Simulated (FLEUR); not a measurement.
Computed results, one entry a study.

```cif
data_mn2sb
_symmetry_space_group_name_H-M 'P4/nmm:1'
_symmetry_Int_Tables_number 129
_cell_length_a 4.0780
_cell_length_b 4.0780
_cell_length_c 6.5570
_cell_angle_alpha 90.000
_cell_angle_beta 90.000
_cell_angle_gamma 90.000
_cell_volume 109.04
loop_
_atom_site_label
_atom_site_type_symbol
_atom_site_symmetry_multiplicity
_atom_site_Wyckoff_symbol
_atom_site_fract_x
_atom_site_fract_y
_atom_site_fract_z
_atom_site_occupancy
Mn1 Mn 2 a 0.00000 0.00000 0.00000 1
Mn2 Mn 2 c 0.50000 0.00000 0.28970 1
Sb1 Sb 2 c 0.50000 0.00000 0.72070 1
_calc_subject 'Collinear magnetic orders of Mn2Sb with FLEUR'
_calc_method 'PBEsol; all-electron FLAPW, Dirac cores, scalar-relativistic bands'
_calc_program 'FLEUR MaX-R8.1'
_calc_settings_of_one_run 'kmax 3.6 1/bohr, gmax 10.8 1/bohr, muffin tin radii Mn: 2.52, Sb: 2.52 bohr, lmax Mn: [10, 8], Sb: [10, 8], hist occupations, smearing width 0.03 eV, mixer Anderson, mixing 0.05, max iterations 90, stop 2.00e-5 me/bohr³, collinear spin, 8×8×4 k-mesh, mesh matched on, starting moments 3.5 3.5 -3.5 -3.5 0 0 μB'
_calc_cost '3 runs, 6.5 min in all on 4 MPI ranks of Arm Neoverse V2, shared host (the runs of this entry)'
_calc_notes 'The run is spin-polarised, with a total moment of -2.15 μB a cell. Only 3 starts were tried; other patterns of signs, canted and longer-period orders were not.'
_calc_lowest_state_found 'ferrimagnetic (initial antiferro ++--)'
_calc_largest_site_spin_moment '3.78 μB'
_calc_next_finished_state 'ferromagnetic, with opposed induced moments, 104 meV a seeded atom higher'
_calc_energy_gained_by_spin_polarisation '753 meV a seeded atom'
```

[Logs and program files are shortened in this print: banners, set-up blocks, solver, clock and traceback lines can be left out without a mark of their own.]

[Logs are printed without paths, hosts, clocks, repeated set-up lines and the standing remarks that a program may print on its own settings, such as how far it seeks lower states.]

[Hosts, paths, dates, database ids (printed as entryN), source tags and the programs' standing remarks are cut or masked in the printed files.]

[Where a cell is said to come from a database of computed structures, the database is the Materials Project.]
